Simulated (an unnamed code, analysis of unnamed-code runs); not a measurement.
## Hf_Al (−1) in a 54-atom cell of AlN (F-43m)

How does the lattice of AlN (F-43m) respond to Hf_Al at charge −1, and which states lie at the filling edge? The model is a cell of 54 host atoms with 1 Al taken out and 1 Hf put in.

Program: the unnamed code. Level of theory: plane-wave PAW DFT, PBE; relaxation and single points of a defect supercell at fixed charge in a uniform background. Results are calculated unless marked as measured.

**1. Starting point**

The cell holds 54 atoms: 26 Al, 27 N and 1 Hf. Its edges and angles: a = 9.339 Å, b = 9.339 Å, c = 9.339 Å, α = 60.0°, β = 60.0°, γ = 60.0°. It derives from AlN (space group F-43m). Nearest the centre at fractional (0.333, 0.667, 0.667): Hf35 at 0.00 Å, N30 at 1.91 Å, N18 at 1.91 Å, N36 at 1.91 Å, N34 at 1.91 Å, Al29 at 3.11 Å, Al17 at 3.11 Å, Al21 at 3.11 Å. The cell carries charge −1.

Structure file:

```xyz
54
Lattice="0.0000 6.6037 6.6037 6.6037 0.0000 6.6037 6.6037 6.6037 0.0000" Properties=species:S:1:pos:R:3 pbc="T T T"
Al    0.0000    0.0000    0.0000
N     1.1006    1.1006    1.1006
Al    2.2012    2.2012    0.0000
N     3.3019    3.3019    1.1006
Al    4.4025    4.4025    0.0000
N     5.5031    5.5031    1.1006
Al    2.2012    0.0000    2.2012
N     3.3019    1.1006    3.3019
Al    4.4025    2.2012    2.2012
N     5.5031    3.3019    3.3019
Al    6.6037    4.4025    2.2012
N     7.7044    5.5031    3.3019
Al    4.4025    0.0000    4.4025
N     5.5031    1.1006    5.5031
Al    6.6037    2.2012    4.4025
N     7.7044    3.3019    5.5031
Al    8.8050    4.4025    4.4025
N     9.9056    5.5031    5.5031
Al    0.0000    2.2012    2.2012
N     1.1006    3.3019    3.3019
Al    2.2012    4.4025    2.2012
N     3.3019    5.5031    3.3019
Al    4.4025    6.6037    2.2012
N     5.5031    7.7044    3.3019
Al    2.2012    2.2012    4.4025
N     3.3019    3.3019    5.5031
Al    4.4025    4.4025    4.4025
N     5.5031    5.5031    5.5031
Al    6.6037    6.6037    4.4025
N     7.7044    7.7044    5.5031
Al    4.4025    2.2012    6.6037
N     5.5031    3.3019    7.7044
Al    6.6037    4.4025    6.6037
N     7.7044    5.5031    7.7044
Hf    8.8050    6.6037    6.6037
N     9.9056    7.7044    7.7044
Al    0.0000    4.4025    4.4025
N     1.1006    5.5031    5.5031
Al    2.2012    6.6037    4.4025
N     3.3019    7.7044    5.5031
Al    4.4025    8.8050    4.4025
N     5.5031    9.9056    5.5031
Al    2.2012    4.4025    6.6037
N     3.3019    5.5031    7.7044
Al    4.4025    6.6037    6.6037
N     5.5031    7.7044    7.7044
Al    6.6037    8.8050    6.6037
N     7.7044    9.9056    7.7044
Al    4.4025    4.4025    8.8050
N     5.5031    5.5031    9.9056
Al    6.6037    6.6037    8.8050
N     7.7044    7.7044    9.9056
Al    8.8050    8.8050    8.8050
N     9.9056    9.9056    9.9056
```

Screening for the image-charge correction: ε∞ = 4.64, ε0 = 8.51, computed on the host (DFPT, PBEsol, on the r2SCAN cell), and a cell off the functional's own equilibrium shifts the ionic part.

The cell's shortest repeat is 9.3 Å.

The run is spin-polarised, with the moment locked to 2 μB.

**2. Relaxing the atoms, PBE**

Random displacements of about 0.05 Å break the site symmetry at the start, so that the relaxation can reach a distorted minimum if there is one. Forces are taken at the zone centre alone. The cell holds 1 electron more than the neutral one, with a uniform background that keeps it neutral on the whole. The moment is locked at 2 μB to get this spin state; other moments, where tried, are runs of their own.

Input file qm1_M2.relax_smeared/input.yaml:

```yaml
crystal:
  lattice:
    - [0.0, 6.60374937, 6.60374937]
    - [6.60374937, 0.0, 6.60374937]
    - [6.60374937, 6.60374937, 0.0]
  atoms:
    - { symbol: Al, position: [0.0, 0.0, 0.0] }
    - { symbol: "N", position: [0.08333333, 0.08333333, 0.08333333] }
    - { symbol: Al, position: [0.0, 0.0, 0.33333333] }
    - { symbol: "N", position: [0.08333333, 0.08333333, 0.41666667] }
    - { symbol: Al, position: [0.0, 0.0, 0.66666667] }
    - { symbol: "N", position: [0.08333333, 0.08333333, 0.75] }
    - { symbol: Al, position: [0.0, 0.33333333, 0.0] }
    - { symbol: "N", position: [0.08333333, 0.41666667, 0.08333333] }
    - { symbol: Al, position: [0.0, 0.33333333, 0.33333333] }
    - { symbol: "N", position: [0.08333333, 0.41666667, 0.41666667] }
    - { symbol: Al, position: [0.0, 0.33333333, 0.66666667] }
    - { symbol: "N", position: [0.08333333, 0.41666667, 0.75] }
    - { symbol: Al, position: [0.0, 0.66666667, 0.0] }
    - { symbol: "N", position: [0.08333333, 0.75, 0.08333333] }
    - { symbol: Al, position: [0.0, 0.66666667, 0.33333333] }
    - { symbol: "N", position: [0.08333333, 0.75, 0.41666667] }
    - { symbol: Al, position: [0.0, 0.66666667, 0.66666667] }
    - { symbol: "N", position: [0.08333333, 0.75, 0.75] }
    - { symbol: Al, position: [0.33333333, 0.0, 0.0] }
    - { symbol: "N", position: [0.41666667, 0.08333333, 0.08333333] }
    - { symbol: Al, position: [0.33333333, 0.0, 0.33333333] }
    - { symbol: "N", position: [0.41666667, 0.08333333, 0.41666667] }
    - { symbol: Al, position: [0.33333333, 0.0, 0.66666667] }
    - { symbol: "N", position: [0.41666667, 0.08333333, 0.75] }
    - { symbol: Al, position: [0.33333333, 0.33333333, 0.0] }
    - { symbol: "N", position: [0.41666667, 0.41666667, 0.08333333] }
    - { symbol: Al, position: [0.33333333, 0.33333333, 0.33333333] }
    - { symbol: "N", position: [0.41666667, 0.41666667, 0.41666667] }
    - { symbol: Al, position: [0.33333333, 0.33333333, 0.66666667] }
    - { symbol: "N", position: [0.41666667, 0.41666667, 0.75] }
    - { symbol: Al, position: [0.33333333, 0.66666667, 0.0] }
    - { symbol: "N", position: [0.41666667, 0.75, 0.08333333] }
    - { symbol: Al, position: [0.33333333, 0.66666667, 0.33333333] }
    - { symbol: "N", position: [0.41666667, 0.75, 0.41666667] }
    - { symbol: Hf, position: [0.33333333, 0.66666667, 0.66666667] }
    - { symbol: "N", position: [0.41666667, 0.75, 0.75] }
    - { symbol: Al, position: [0.66666667, 0.0, 0.0] }
    - { symbol: "N", position: [0.75, 0.08333333, 0.08333333] }
    - { symbol: Al, position: [0.66666667, 0.0, 0.33333333] }
    - { symbol: "N", position: [0.75, 0.08333333, 0.41666667] }
    - { symbol: Al, position: [0.66666667, 0.0, 0.66666667] }
    - { symbol: "N", position: [0.75, 0.08333333, 0.75] }
    - { symbol: Al, position: [0.66666667, 0.33333333, 0.0] }
    - { symbol: "N", position: [0.75, 0.41666667, 0.08333333] }
    - { symbol: Al, position: [0.66666667, 0.33333333, 0.33333333] }
    - { symbol: "N", position: [0.75, 0.41666667, 0.41666667] }
    - { symbol: Al, position: [0.66666667, 0.33333333, 0.66666667] }
    - { symbol: "N", position: [0.75, 0.41666667, 0.75] }
    - { symbol: Al, position: [0.66666667, 0.66666667, 0.0] }
    - { symbol: "N", position: [0.75, 0.75, 0.08333333] }
    - { symbol: Al, position: [0.66666667, 0.66666667, 0.33333333] }
    - { symbol: "N", position: [0.75, 0.75, 0.41666667] }
    - { symbol: Al, position: [0.66666667, 0.66666667, 0.66666667] }
    - { symbol: "N", position: [0.75, 0.75, 0.75] }
  host:
    repeats: [3, 3, 3]
    atoms:
      - { symbol: Al, position: [0.0, 0.0, 0.0] }
      - { symbol: "N", position: [0.25, 0.25, 0.25] }
total_charge: -1
basis:
  ecutwfc: 420
  xc_grid: 2
hamiltonian:
  xc: pbe
  pseudopotentials: { kind: paw, paw: { folder: soft_1 } }
kpoints:
  mp_grid: { grid: [1, 1, 1] }
magnetization:
  spin_polarized: true
  initial_magnetization: 2
  spin_locking: { lock_magnetization: hard }
scf:
  occupations: { method: fermi_dirac, width: 0.01 }
  max_iter: 60
output:
  forces: true
  charged_corrections:
    epsilon: 4.64
    static_epsilon: 8.51
    defect_position: [0.333333, 0.666667, 0.666667]
relax:
  f_tol: 0.01
  max_steps: 80
  random_displacement: { amplitude: 0.05, seed: 5151 }
checkpoint:
  write: "../qm1_M2.relax_smeared.run"
  compress: false
  write_wavefunctions: true
  write_every: 100000
```

Command:

```sh
$ dft run input.yaml --threads 4 --pin off --max-ram 7536MiB --backend cpu --events-out ev --progress --plain --runs-dir out
```

Numbers of over 12 decimals in the logs are rounded to 6 here.

The log of the run:

```text
[... repeated set-up lines and file paths are left out, and long positions are rounded to six places ...]
Engine: dft, aarch64-unknown-linux-gnu
Pseudopotentials: kind: paw
Pseudopotential: Al, paw, valence charge 3, recommended cutoff 420 eV (normal), soft_1/Al.paw
Pseudopotential: N, paw, valence charge 5, recommended cutoff 420 eV (normal), soft_1/N.paw
Pseudopotential: Hf, paw, valence charge 26, recommended cutoff 420 eV (normal), soft_1/Hf.paw
Functional definition: PBE
  parameter kappa = 0.804
  parameter beta = 0.066725
  exchange = pbe_x(kappa = kappa, mu = beta*pi^2/3)
  correlation = pbe_c(beta = beta)
Crystal: 54 atoms, lattice volume = 575.972 Å³
Basis set: ecut = 420 eV, 11191 PW (Γ), exchange–correlation on 128×128×128 points (8 copies of the dense FFT grid, shifted against one another)
Bands: 175, of which v1, the nominal top of the filled ones, is band 120 counted from 1 (119 counted from 0)
Symmetry: 1 space group operations
k-points: 1
Non-local potential: Al, projectors of the file, l = 0: 2, l = 1: 2, l = 2: 1
Non-local potential: N, projectors of the file, l = 0: 2, l = 1: 2, l = 2: 1
Non-local potential: Hf, projectors of the file, l = 0: 3, l = 1: 2, l = 2: 2, l = 3: 3
PAW form: soft (Blöchl's): semilocal exchange-correlation on the pseudo side does not see the compensation charge
PAW one-centre angular grid: Al, 110 points (default); XC on 64 Gauss nodes
PAW one-centre angular grid: N, 110 points (default); XC on 64 Gauss nodes
PAW one-centre angular grid: Hf, 590 points (default); XC on 64 Gauss nodes
Initial density: superposition of atomic densities (chi_scale 0.1, normalization cell, long waves kept (reshape's long-wave potential 0.44 eV rms))
Starting moments: Σ|m| = 2 μB on 54 of 54 sites
Initial wavefunctions: pseudopotential atomic-orbital guess
Functional: x = pbe(κ = 0.804, μ = 0.219515), c = pbe(β = 0.066725)
SCF iter   1: F=—  HF=-39910.785892 eV  |F-HF|=—  |Δ(HF+E_count)|=         —  Δρ=5.30e-2 (↑5.30e-2 ↓4.98e-2)  dr2=1.27e2  dr2_m=1.01e-1  M=2.000 μB ∫|m|=2.009 μB  β_m=0.30  ethr=3.10e-3  ⟨swp⟩=6.0  Hψ=1558  notcnv=0  defer=48
preconditioner: auto → Kerker (q_TF=auto, 2.358 Å⁻¹)  [metal: Δε(μ)=0.006 eV  Ē_g=12.189 eV  σ=0.010 eV  W_gap=0.15  n_scr=136 (ndim 8)  ℏωp=22.8 eV  f_vac=0.000  D(μ)=82.74/eV (n_scr^D=1242)]
spin=Collinear: Kerker preconditioning applied to the charge; magnetization (m = ρ↑ − ρ↓) channel mixes plain (no charge-response kernel on spin).
SCF iter   2: F=—  HF=-40012.478445 eV  |F-HF|=—  |Δ(HF+E_count)|=    1.02e2  Δρ=3.74e-2 (↑3.74e-2 ↓3.71e-2)  dr2=6.50e1  dr2_m=5.86e-2  M=2.000 μB ∫|m|=2.004 μB  β_m=0.64  ethr=3.10e-3  ⟨swp⟩=3.0  Hψ=663  notcnv=0  defer=99
SCF iter   3: F=—  HF=-40118.734016 eV  |F-HF|=—  |Δ(HF+E_count)|=    1.06e2  Δρ=1.46e-2 (↑1.36e-2 ↓1.46e-2)  dr2=7.26e0  dr2_m=5.37e-2  M=2.000 μB ∫|m|=2.171 μB  β_m=0.59  ethr=3.10e-3  ⟨swp⟩=3.0  Hψ=863  notcnv=0  defer=99
SCF iter   4: F=—  HF=-40116.680721 eV  |F-HF|=—  |Δ(HF+E_count)|=    2.05e0  Δρ=9.52e-3 (↑9.52e-3 ↓9.23e-3)  dr2=2.62e0  dr2_m=7.06e-2  M=2.000 μB ∫|m|=2.139 μB  β_m=0.78  ethr=3.02e-3  ⟨swp⟩=3.0  Hψ=856  notcnv=0  defer=93
SCF iter   5: F=—  HF=-40118.029907 eV  |F-HF|=—  |Δ(HF+E_count)|=    1.35e0  Δρ=4.12e-3 (↑4.12e-3 ↓2.88e-3)  dr2=7.06e-1  dr2_m=1.09e-2  M=2.000 μB ∫|m|=2.090 μB  β_m=0.88  ethr=1.09e-3  ⟨swp⟩=2.5  Hψ=575  notcnv=0  defer=93
SCF iter   6: F=—  HF=-40117.918209 eV  |F-HF|=—  |Δ(HF+E_count)|=   1.12e-1  Δρ=1.84e-3 (↑1.57e-3 ↓1.84e-3)  dr2=1.49e-1  dr2_m=2.61e-3  M=2.000 μB ∫|m|=2.097 μB  β_m=0.84  ethr=2.94e-4  ⟨swp⟩=2.5  Hψ=662  notcnv=0  defer=93
SCF iter   7: F=—  HF=-40117.930828 eV  |F-HF|=—  |Δ(HF+E_count)|=         —  Δρ=1.43e-3 (↑1.43e-3 ↓7.89e-4)  dr2=3.20e-2  dr2_m=3.75e-3  M=2.000 μB ∫|m|=2.089 μB  β_m=0.84  ethr=6.22e-5  ⟨swp⟩=2.0  Hψ=607  notcnv=0  defer=93
Mixer restart at iter 7: flushing history
SCF iter   8: F=—  HF=-40117.938327 eV  |F-HF|=—  |Δ(HF+E_count)|=   7.50e-3  Δρ=9.91e-4 (↑9.91e-4 ↓3.07e-4)  dr2=1.22e-2  dr2_m=1.37e-3  M=2.000 μB ∫|m|=2.082 μB  β_m=0.92  ethr=1.33e-5  ⟨swp⟩=3.0  Hψ=581  notcnv=0  defer=93
SCF iter   9: F=—  HF=-40117.940039 eV  |F-HF|=—  |Δ(HF+E_count)|=   1.71e-3  Δρ=3.51e-4 (↑3.51e-4 ↓1.87e-4)  dr2=1.71e-3  dr2_m=1.23e-4  M=2.000 μB ∫|m|=2.080 μB  β_m=0.96  ethr=5.08e-6  ⟨swp⟩=2.5  Hψ=609  notcnv=0  defer=93
SCF iter  10: F=—  HF=-40117.940960 eV  |F-HF|=—  |Δ(HF+E_count)|=   9.21e-4  Δρ=2.17e-4 (↑2.17e-4 ↓1.79e-4)  dr2=8.50e-4  dr2_m=2.01e-5  M=2.000 μB ∫|m|=2.080 μB  β_m=0.75  ethr=7.11e-7  ⟨swp⟩=2.0  Hψ=607  notcnv=0  defer=93
SCF iter  11: F=—  HF=-40117.940079 eV  |F-HF|=—  |Δ(HF+E_count)|=   8.81e-4  Δρ=1.13e-4 (↑1.13e-4 ↓4.67e-5)  dr2=2.00e-4  dr2_m=1.27e-5  M=2.000 μB ∫|m|=2.080 μB  β_m=0.85  ethr=3.54e-7  ⟨swp⟩=2.0  Hψ=607  notcnv=0  defer=93
SCF iter  12: F=—  HF=-40117.940093 eV  |F-HF|=—  |Δ(HF+E_count)|=   1.39e-5  Δρ=4.63e-5 (↑4.63e-5 ↓2.02e-5)  dr2=3.63e-5  dr2_m=2.52e-6  M=2.000 μB ∫|m|=2.080 μB  β_m=0.90  ethr=8.31e-8  ⟨swp⟩=2.0  Hψ=598  notcnv=0  defer=93
SCF iter  13: F=—  HF=-40117.940096 eV  |F-HF|=—  |Δ(HF+E_count)|=   2.76e-6  Δρ=1.97e-5 (↑1.97e-5 ↓7.09e-6)  dr2=5.82e-6  dr2_m=4.29e-7  M=2.000 μB ∫|m|=2.080 μB  β_m=0.95  ethr=1.51e-8  ⟨swp⟩=2.0  Hψ=585  notcnv=0  defer=93
[...]
relax step   7: F+E_penalty+E_count = -40120.11255200 eV  Δ(F+E_penalty+E_count) = +1.750e-2 eV  max|allowed force component| = 2.023e-1 eV/Å  Δτ_max = 0.0318 Å  (8 SCF iters, dr2 threshold 2.41e-6 eV, rejected (line search))
relax step   8: F+E_penalty+E_count = -40120.13088241 eV  Δ(F+E_penalty+E_count) = -8.290e-4 eV  max|allowed force component| = 5.450e-2 eV/Å  Δτ_max = 0.0155 Å  (10 SCF iters, accepted)
relax step   9: F+E_penalty+E_count = -40120.13131842 eV  Δ(F+E_penalty+E_count) = -4.360e-4 eV  max|allowed force component| = 4.237e-2 eV/Å  Δτ_max = 0.0094 Å  (7 SCF iters, dr2 threshold 8.97e-7 eV, accepted)
relax step  10: F+E_penalty+E_count = -40120.13171005 eV  Δ(F+E_penalty+E_count) = -3.916e-4 eV  max|allowed force component| = 3.368e-2 eV/Å  Δτ_max = 0.0052 Å  (6 SCF iters, dr2 threshold 5.42e-7 eV, accepted)
relax step  11: F+E_penalty+E_count = -40120.13206041 eV  Δ(F+E_penalty+E_count) = -3.504e-4 eV  max|allowed force component| = 1.634e-2 eV/Å  Δτ_max = 0.0030 Å  (5 SCF iters, dr2 threshold 6.86e-7 eV, accepted)
[...]
relax step  12: F+E_penalty+E_count = -40120.13208242 eV  Δ(F+E_penalty+E_count) = -2.201e-5 eV  max|allowed force component| = 5.069e-3 eV/Å  Δτ_max = 0.0016 Å  (6 SCF iters, accepted)
NSCF: frozen V_eff on 1 k-points
the band table was solved once a step of the walk had ended and its energy, with any forces and stress, was formed, with the checks that follow a solve (1794 applications of the Hamiltonian). They found nothing against the state; [...]
SCF converged after 6 iterations
Stability checked in part: among states of this total moment the steps that led to this state did not find it unstable. No probe was made; neither looks for a lower state of another moment (fixed_total_moment; see scf.lower_state_search)
Magnetization: 2.0000 μB (121.0000 up, 119.0000 down)
Absolute magnetization: 2.0703 μB (∫|ρ↑−ρ↓|, with the PAW one-centre terms)
Spin contamination: 0.0034 ħ² per cell (⟨S²⟩ above its minimum at these occupations)
Per-site moments (μB) at R_I (Å): [(0.00402803, 0.777706), (0.010756, 0.783390), (0.00349048, 0.783941), [... 51 left out ...]
Free energy (F): -40120.132082 eV
Harris-Foulkes:  -40120.132082 eV  (|F-HF|=1.46e-10)
Internal energy: -40120.132082 eV  (E = F + TS)
E sigma→0 (E₀):  -40120.132082 eV
Entropy (-TS):   -0.000000 eV (-0.000 meV/atom)
Fermi energy:    11.255886 (↑ 11.386082, ↓ 9.294291) eV
--- Per-component energies (eV) ---
  E_band       = 256.660485
  E_kinetic    = 4642.565373
  E_local      = -15932.152202  (includes V_loc(G=0)·N_el)
  E_nonlocal   = 1254.661038
  E_hartree    = 7066.103579
  E_xc         = -2912.860046
  E_vxc        = -3126.883696  (∫ρ·V_xc dr)
  E_paw        = -23373.997043  (= ΣΔE_a)
  E_vpaw       = -713.763247  (= ΣTr[D̂ρ^β])
  E_aug_tail   = 0.023369  (compensation charges beyond the density's cutoff)
  E_ewald      = -10864.476152
  E_smearing   = -0.000000  (= −TS)
  E_closure    = -0.000000  (closes the sum)
  E_deformation_potential = -17.372050  (in the stress; not in F)
  Σ components = -40120.132082   (vs F -40120.132082, Δ=0.00e0)
--- Forces (eV/Å), atoms counted from 1 ---
  atom   1  Al     0.00036403     0.00004885     0.00029344
  atom   2  N     -0.00075471     0.00003357     0.00102953
  [... 15 atoms left out ...]
  atom  18  N      0.00257924     0.00106822    -0.00142514
  [... 4 atoms left out ...]
  atom  23  Al    -0.00071086     0.00010701    -0.00118410
  [... 1 atom left out ...]
  atom  25  Al     0.00002536    -0.00224514     0.00288798
  [... 4 atoms left out ...]
  atom  30  N      0.00006554    -0.00001371    -0.00031259
  atom  31  Al    -0.00126537    -0.00177078    -0.00007266
  [... 2 atoms left out ...]
  atom  34  N     -0.00453286     0.00048215     0.00062152
  atom  35  Hf     0.00449920     0.00499169    -0.00506846
  atom  36  N      0.00259869     0.00124788    -0.00086991
  [... 10 atoms left out ...]
  atom  47  Al     0.00284151    -0.00078491    -0.00068307
  [... 5 atoms left out ...]
  atom  53  Al    -0.00109791     0.00021424    -0.00036689
  [... 1 atom left out ...]
  max |Σ_I F_I| component: 2.33e-5 eV/Å
--- Charged-cell corrections in eV (Makov–Payne, q = -1.000 e, ε = 8.510) ---
  F (periodic)     = -40120.132082  (uncorrected; the corrections below are reported, never added to it)
  E_corr1          = +0.293696  (monopole, q²α_M/2εL)
  F Makov-Payne    = -40119.838386  (F + E_corr1; no measured alignment; for a localised charge, not one spread in a band: unchecked)
  no potential alignment in this run, which stands beside a crystal: run the host's input off dft write-host-input, and read the two finished runs by dft place-levels (neither reads a slab, a wire or a sheet, whose cell leaves a vacuum)
--- Band table (eV) ---
  k-point 0 ↑: bands = ["-52.4499", "-21.3950", "-21.3949", "-21.2709", [... 167 left out ...] "17.6106", "17.6109", "18.0156", "18.1461"]
  k-point 0 ↓: bands = ["-52.3971", "-21.3506", "-21.3506", "-21.1392", [... 167 left out ...] "17.6910", "17.6912", "18.2607", "18.2612"]
--- Relaxed structure (12 steps of the walk, 10 accepted, 0 SCFs on fresh bases) ---
  F+E_penalty+E_count = -40120.13208242 eV   max|allowed force component| = 5.069e-3 eV/Å
  atoms:
    - { symbol: Al, position: [-0.001279, 0.000975, 0.002089] }
    - { symbol: N, position: [0.083932, 0.083012, 0.083887] }
    [... 15 atoms left out ...]
    - { symbol: N, position: [0.063910, 0.759073, 0.751761] }
    [... 4 atoms left out ...]
    - { symbol: Al, position: [0.333026, 0.006499, 0.665422] }
    [... 1 atom left out ...]
    - { symbol: Al, position: [0.328902, 0.341142, 0.001559] }
    [... 4 atoms left out ...]
    - { symbol: N, position: [0.425776, 0.397156, 0.751813] }
    - { symbol: Al, position: [0.328895, 0.662233, 0.001526] }
    [... 2 atoms left out ...]
    - { symbol: N, position: [0.422265, 0.755682, 0.400276] }
    - { symbol: Hf, position: [0.330565, 0.663791, 0.675621] }
    - { symbol: N, position: [0.425773, 0.759074, 0.751776] }
    [... 10 atoms left out ...]
    - { symbol: Al, position: [0.673210, 0.328854, 0.665425] }
    [... 5 atoms left out ...]
    - { symbol: Al, position: [0.673175, 0.666353, 0.665430] }
    [... 1 atom left out ...]
```

Elapsed: 2.2 min, on 4 threads of Arm Neoverse N1, shared host; peak memory 0.98 GiB; 8.3 min of CPU time.

Step by step:

```csv
step,energy less that of the first step (eV),largest force component (eV/Å)
1,0.0000,2.6823
2,-1.6985,1.0589
3,-2.1221,0.3631
4,-2.1806,0.1798
5,-2.1489,0.4782
6,-2.1900,0.0992
7,-2.1725,0.2023
8,-2.1908,0.0545
9,-2.1912,0.0424
10,-2.1916,0.0337
11,-2.1920,0.0163
12,-2.1920,0.0051
```

Relaxation steps 5, 7 were tried and not accepted.

The atoms that moved most (Å, from the sites as typed, ahead of the random displacement, the mean shift of all atoms taken out):

```csv
atom,dx,dy,dz,length
N30,-0.119,0.070,-0.070,0.155
N36,0.069,0.069,0.119,0.154
N18,0.069,-0.119,-0.069,0.154
N34,-0.073,-0.074,0.074,0.127
Al13,-0.022,0.060,0.022,0.067
Al31,-0.022,-0.022,-0.060,0.067
Al25,0.060,-0.021,0.021,0.067
Hf35,0.038,0.038,-0.038,0.066
```

The largest force component ends at 0.0051 eV/Å, within the tolerance of 0.01 eV/Å. The energy fell by 2.19 eV, counted from the randomly displaced start.

Neighbours of Hf35 at the end:

```csv
atom,distance (Å)
N30,2.036
N36,2.036
N18,2.036
N34,2.100
Al13,3.029
Al31,3.029
Al25,3.029
Al47,3.165
Al53,3.165
Al29,3.165
Al17,3.165
Al23,3.165
Al5,3.165
Al51,3.216
Al33,3.216
Al21,3.216
```

[end of part 1 of 2]

[Logs are printed without paths, hosts, clocks, repeated set-up lines and the standing remarks that a program may print on its own settings, such as how far it seeks lower states.]

[Hosts, paths, dates, database ids (printed as entryN), source tags and the programs' standing remarks are cut or masked in the printed files.]

[A defect's name tells the site on which it was built; relaxed atoms can leave that site.]

[For some hosts the program warned that the k-mesh of the response run may be too coarse for force constants and the static dielectric constant; such warnings are not shown here.]
